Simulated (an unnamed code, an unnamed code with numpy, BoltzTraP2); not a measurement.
# Band extrema and thermoelectric coefficients of SnS, part 3 of 3

Wanted: the gap, valleys, effective masses and constant-relaxation-time transport of SnS.

unnamed code; DFT PBEsol, scalar-relativistic, plane waves, PAW.

So far, hole density-of-states mass at 300 K (m_e): step 8 (transport from the interpolated bands) 0.511.

### Step 9. The same bands in BoltzTraP2

BoltzTraP2 reads the same dense bands, as an independent check.

This step: DFT PBEsol, scalar-relativistic, plane waves, PAW; rigid bands, constant relaxation time (BoltzTraP2 26.3.1).

Started as:

```console
$ btp2 -vv -n 4 interpolate -m 5 -e -0.1 -E 0.1 boltztrap.boltztrap
$ btp2 -vv -n 4 integrate interpolation.bt2 300:1000:300
```

Wall time 6.3 s (4 threads of Arm Neoverse N1, shared host); peak memory 1.4 GiB; 7 s of CPU time.

Resolved: 1.6 or more steps of the interpolation mesh to the thermal or Fermi wavevector, and some 400 points in the thermal shell; interpolated between the rows of .condtens and .halltens to the stated doping. Transport, by row:

```
T (K)  doping (cm^-3, + holes)  mu - E_VBM (eV)  S x (uV/K)  S y (uV/K)  S z (uV/K)  sigma/tau x (1/(Ω m s))  sigma/tau y (1/(Ω m s))  sigma/tau z (1/(Ω m s))  kappa_e/tau x (W/(m K s))  kappa_e/tau y (W/(m K s))  kappa_e/tau z (W/(m K s))  R_H xyz, B along z (cm³/C)  resolved by the mesh
  300                 -1.00e21            1.085       -54.8       -43.2       -36.5                  1.23e20                  6.48e19                  6.11e19                    1.03e15                    4.57e14                    4.57e14                     -0.0051                    no
  300                 -3.00e20           0.9518       -90.6       -45.7       -64.4                  5.09e19                  3.24e19                  2.34e19                    2.33e14                    2.23e14                    1.84e14                     -0.0121                    no
  300                 -1.00e20           0.8554      -178.5       -61.4       -72.6                  6.49e18                  1.47e19                  1.01e19                    8.32e13                    1.26e14                    7.75e13                     -0.0557                    no
  300                 -3.00e19           0.7644      -144.6      -101.6       -95.3                  1.53e18                  6.90e18                  3.86e18                    1.64e13                    3.73e13                    2.63e13                      -0.196                    no
  300                 -1.00e19           0.7102      -196.9      -162.7      -176.1                  5.07e17                  2.53e18                  1.46e18                    4.32e12                    1.58e13                    7.03e12                      -0.594                    no
  300                 -1.00e18           0.6373      -374.3      -333.4      -389.4                  5.14e16                  3.00e17                  1.32e17                    3.95e11                    1.65e12                    5.25e11                        -5.3                    no
  300                  1.00e18           0.0576       543.7       544.2       510.6                  1.14e16                  1.18e17                  4.34e16                    8.39e10                    4.72e11                    2.86e11                        6.41                    no
  300                  1.00e19           -0.004         351       342.7       320.7                  1.14e17                  1.21e18                  4.19e17                    8.23e11                    4.97e12                    2.73e12                       0.616                    no
  300                  3.00e19          -0.0365       265.5         244       238.8                  3.38e17                  3.70e18                  1.19e18                    2.41e12                    1.62e13                    7.63e12                       0.195                    no
  300                  1.00e20          -0.0802       181.3       141.2         159                  1.12e18                  1.16e19                  3.64e18                    8.12e12                    6.32e13                    2.36e13                       0.058                    no
  300                  3.00e20          -0.1437       122.3        91.8        98.9                  3.79e18                  2.91e19                  1.06e19                    2.69e13                    1.89e14                    7.33e13                      0.0195                    no
  300                  1.00e21          -0.2937        44.6        33.6        37.7                  1.88e19                  7.48e19                  4.01e19                    1.34e14                    5.64e14                    2.83e14                     0.00462                    no
  600                 -1.00e21             1.07       -90.9       -68.3       -75.3                  1.29e20                  6.25e19                  5.92e19                    1.73e15                    8.73e14                    7.76e14                     -0.0049                    no
  600                 -3.00e20           0.9247      -157.5       -92.6        -117                  4.12e19                  2.87e19                  2.25e19                    4.79e14                    4.09e14                    3.32e14                     -0.0135                    no
  600                 -1.00e20           0.8202      -252.7      -122.3        -148                  1.02e19                  1.36e19                  9.17e18                    1.51e14                    1.95e14                    1.46e14                     -0.0412                    no
  600                 -3.00e19           0.7249      -330.9      -183.2      -204.6                  2.37e18                  5.28e18                  3.24e18                    5.03e13                    6.63e13                    4.87e13                      -0.149                    no
  600                 -1.00e19           0.6548      -407.8      -262.1      -284.6                  7.27e17                  1.95e18                  1.15e18                    1.72e13                    2.31e13                    1.60e13                      -0.462                    no
  600                 -1.00e18           0.5289      -594.7      -449.7      -476.9                  7.02e16                  2.07e17                  1.18e17                    1.79e12                    2.72e12                    1.68e12                       -4.63                    no
  600                  1.00e18           0.2101       641.4       603.9       617.8                  1.32e16                  1.06e17                  3.84e16                    4.48e11                    1.61e12                    8.44e11                        5.25                   yes
  600                  1.00e19           0.0899       463.7       412.6       431.5                  1.31e17                  1.05e18                  3.79e17                    1.74e12                    9.39e12                    4.42e12                       0.543                   yes
  600                  3.00e19           0.0303       370.8       318.7       339.4                  3.96e17                  3.12e18                  1.13e18                    5.16e12                    2.82e13                    1.31e13                        0.18                   yes
  600                  1.00e20          -0.0417       271.6       218.1       242.4                  1.36e18                  1.01e19                  3.72e18                    1.74e13                    9.57e13                    4.30e13                       0.053                   yes
  600                  3.00e20          -0.1264       183.8       133.2       159.5                  4.50e18                  2.81e19                  1.13e19                    5.60e13                    2.87e14                    1.30e14                      0.0168                    no
  600                  1.00e21          -0.2808        92.9        60.6        75.6                  1.82e19                  7.35e19                  3.81e19                    2.47e14                    9.61e14                    4.74e14                     0.00426                   yes
  900                 -1.00e21            1.046      -121.8       -95.5      -105.7                  1.23e20                  5.94e19                  5.54e19                    2.15e15                    1.17e15                    1.03e15                    -0.00483                    no
  900                 -3.00e20           0.8848      -205.8      -137.1        -162                  3.81e19                  2.55e19                  2.06e19                    6.54e14                    5.24e14                    4.23e14                     -0.0143                    no
  900                 -1.00e20           0.7661      -297.6      -186.6      -216.5                  1.14e19                  1.10e19                  8.00e18                    2.14e14                    2.26e14                    1.78e14                     -0.0406                    no
  900                 -3.00e19           0.6546      -397.4        -263      -294.2                  3.11e18                  3.91e18                  2.65e18                    6.69e13                    8.03e13                    6.12e13                      -0.134                   yes
  900                 -1.00e19           0.5635      -487.1      -340.5      -374.8                  1.01e18                  1.41e18                  9.26e17                    2.53e13                    3.87e13                    2.59e13                      -0.395                   yes
  900                 -1.00e18           0.4196        -567        -262        -365                  1.71e17                  2.92e17                  1.76e17                    1.94e13                    6.48e13                    3.23e13                       -1.77                    no
  900                  1.00e18           0.3451      -330.1       164.6        22.9                  8.65e16                  2.42e17                  1.20e17                    3.26e13                    7.62e13                    4.44e13                       -1.17                    no
  900                  1.00e19           0.2033       428.3       438.6         452                  1.60e17                  9.38e17                  3.82e17                    1.95e13                    3.11e13                    1.92e13                       0.409                   yes
  900                  3.00e19           0.1165       412.9         362       386.9                  4.51e17                  2.73e18                  1.11e18                    1.42e13                    4.27e13                    2.18e13                        0.16                   yes
  900                  1.00e20           0.0153       319.9       262.3         289                  1.52e18                  8.87e18                  3.67e18                    3.00e13                    1.24e14                    5.90e13                      0.0482                   yes
  900                  3.00e20          -0.0921       229.1       173.8         200                  4.80e18                  2.50e19                  1.10e19                    9.05e13                    3.70e14                    1.75e14                      0.0155                   yes
  900                  1.00e21          -0.2547       138.5        93.6       111.6                  1.73e19                  6.71e19                  3.45e19                    3.48e14                    1.21e15                    5.99e14                      0.0041                   yes
```

Where its mesh resolves the carriers it lies within 1 µV/K of the own sums, in the mean over directions.

### Step 10. Transport again, with the gap or the interpolation changed

A gap that is too small overstates the minority carriers when hot, so the conduction bands are shifted up rigidly.

This step: DFT PBEsol, scalar-relativistic, plane waves, PAW (unnamed code with numpy post-processing).

Numbers from this step:

```yaml
gap_used: 1.16 eV
```

Mean of the diagonal. Table of Seebeck coefficient by n-type doping:

```
n-type doping (cm^-3)  300 K (μV/K)  600 K (μV/K)  900 K (μV/K)
               1.0e17          -556          -705          -697
               1.0e18          -360          -508          -600
               3.0e18          -270          -415          -507
               1.0e19             -          -318          -406
               3.0e19             -          -238          -318
               1.0e20         -92.2          -171          -233
               3.0e20         -67.7          -124          -168
               1.0e21         -40.4         -76.6          -107
```

Mean of the diagonal. Seebeck coefficient against p-type doping:

```
p-type doping (cm^-3)  300 K (μV/K)  600 K (μV/K)  900 K (μV/K)
               1.0e17           729           833           312
               1.0e18           531           635           673
               3.0e18           437           540           589
               1.0e19           337           437           487
               3.0e19           250           344           393
               1.0e20           166           245           291
               3.0e20           100           159           201
               1.0e21          37.3            76           114
```

Settings: bands on 6×12×12 points, 1264 star functions (5 a point), sums on 28×81×72; conduction bands shifted by 0.49 eV, to a gap of 1.16 eV (a typed value near the measured gaps).

For p-type 1e18 cm⁻³ at 900 K the Seebeck coefficient goes from -50 to 673 µV/K.

### Step 11. Outcome

| Quantity | Value |
| --- | --- |
| gap | 0.666 eV, indirect |
| valence-band maximum | Γ–Z at 0.89 |
| conduction-band minimum | Γ–Y at 0.65 |
| electron masses (mₑ) | 0.107, 0.185, 0.646 |
| electron valleys | 2 |
| hole masses (mₑ) | 0.171, 0.235, 2.55 |
| hole valleys | 2 |
| Seebeck coefficient at 300 K, p-type 1e19 cm⁻³ (x, y, z) | 352, 334, 325 µV/K |

In words: SnS has an indirect gap of 0.67 eV at this level, from Γ–Z at 0.89 to Γ–Y at 0.65, with conductivity masses of 0.18 mₑ (from the curvature) for electrons and 0.29 mₑ for holes. The conduction valley is strongly anisotropic: its heaviest mass is 6.0 times its lightest. A second conduction valley lies only 0.183 eV higher and fills at high doping or temperature. At 1e20 cm⁻³ and 300 K the power factor over τ is larger for holes, by a factor of 1.3; equal relaxation times are assumed, which favours heavy bands. At low doping and high temperature, carriers excited across this gap cut the Seebeck coefficient and raise the Lorenz number. BoltzTraP2 and the finer own interpolation differ by 1 µV/K in the median over 12 shared points, 1 at most. Between 1e17 and 1e18 cm⁻³ the Seebeck coefficient of holes falls by 198 µV/K, the (k/e) ln 10 = 198 µV/K a decade of a non-degenerate gas. Semilocal functionals usually give gaps that are too small, and light masses that are too light along with them. Spin–orbit coupling is left out, which can shift and split bands of the heavier elements. The cell is held at the given size, where this functional leaves a pressure of -1.1 GPa; gaps, masses and elastic constants belong to that cell. Principal masses come from a fit over all directions and scatter against single directions by up to about 15 % where the bands are not parabolic.

Calculation against experiment:

| quantity | measured | PBEsol |
| --- | --- | --- |
| band gap (least gap) (eV) | 1.09 | 0.67 (-0.42 eV) |

Measured values from arxiv:2409.17412 (2024).

How well it matches: The band gap is off by -0.42 eV. An optical gap can lie under the band gap by the exciton's binding. Spin-orbit coupling, left out here, can change the gap with such heavy elements. Zero-point and thermal motion shift the measured gap.

[Launcher and loader lines and one remark on files are left out of these logs.]

[Logs are printed without paths, hosts, clocks, repeated set-up lines and the standing remarks that a program may print on its own settings, such as how far it seeks lower states.]

[Hosts, paths, dates, database ids (printed as entryN), source tags and the programs' standing remarks are cut or masked in the printed files.]
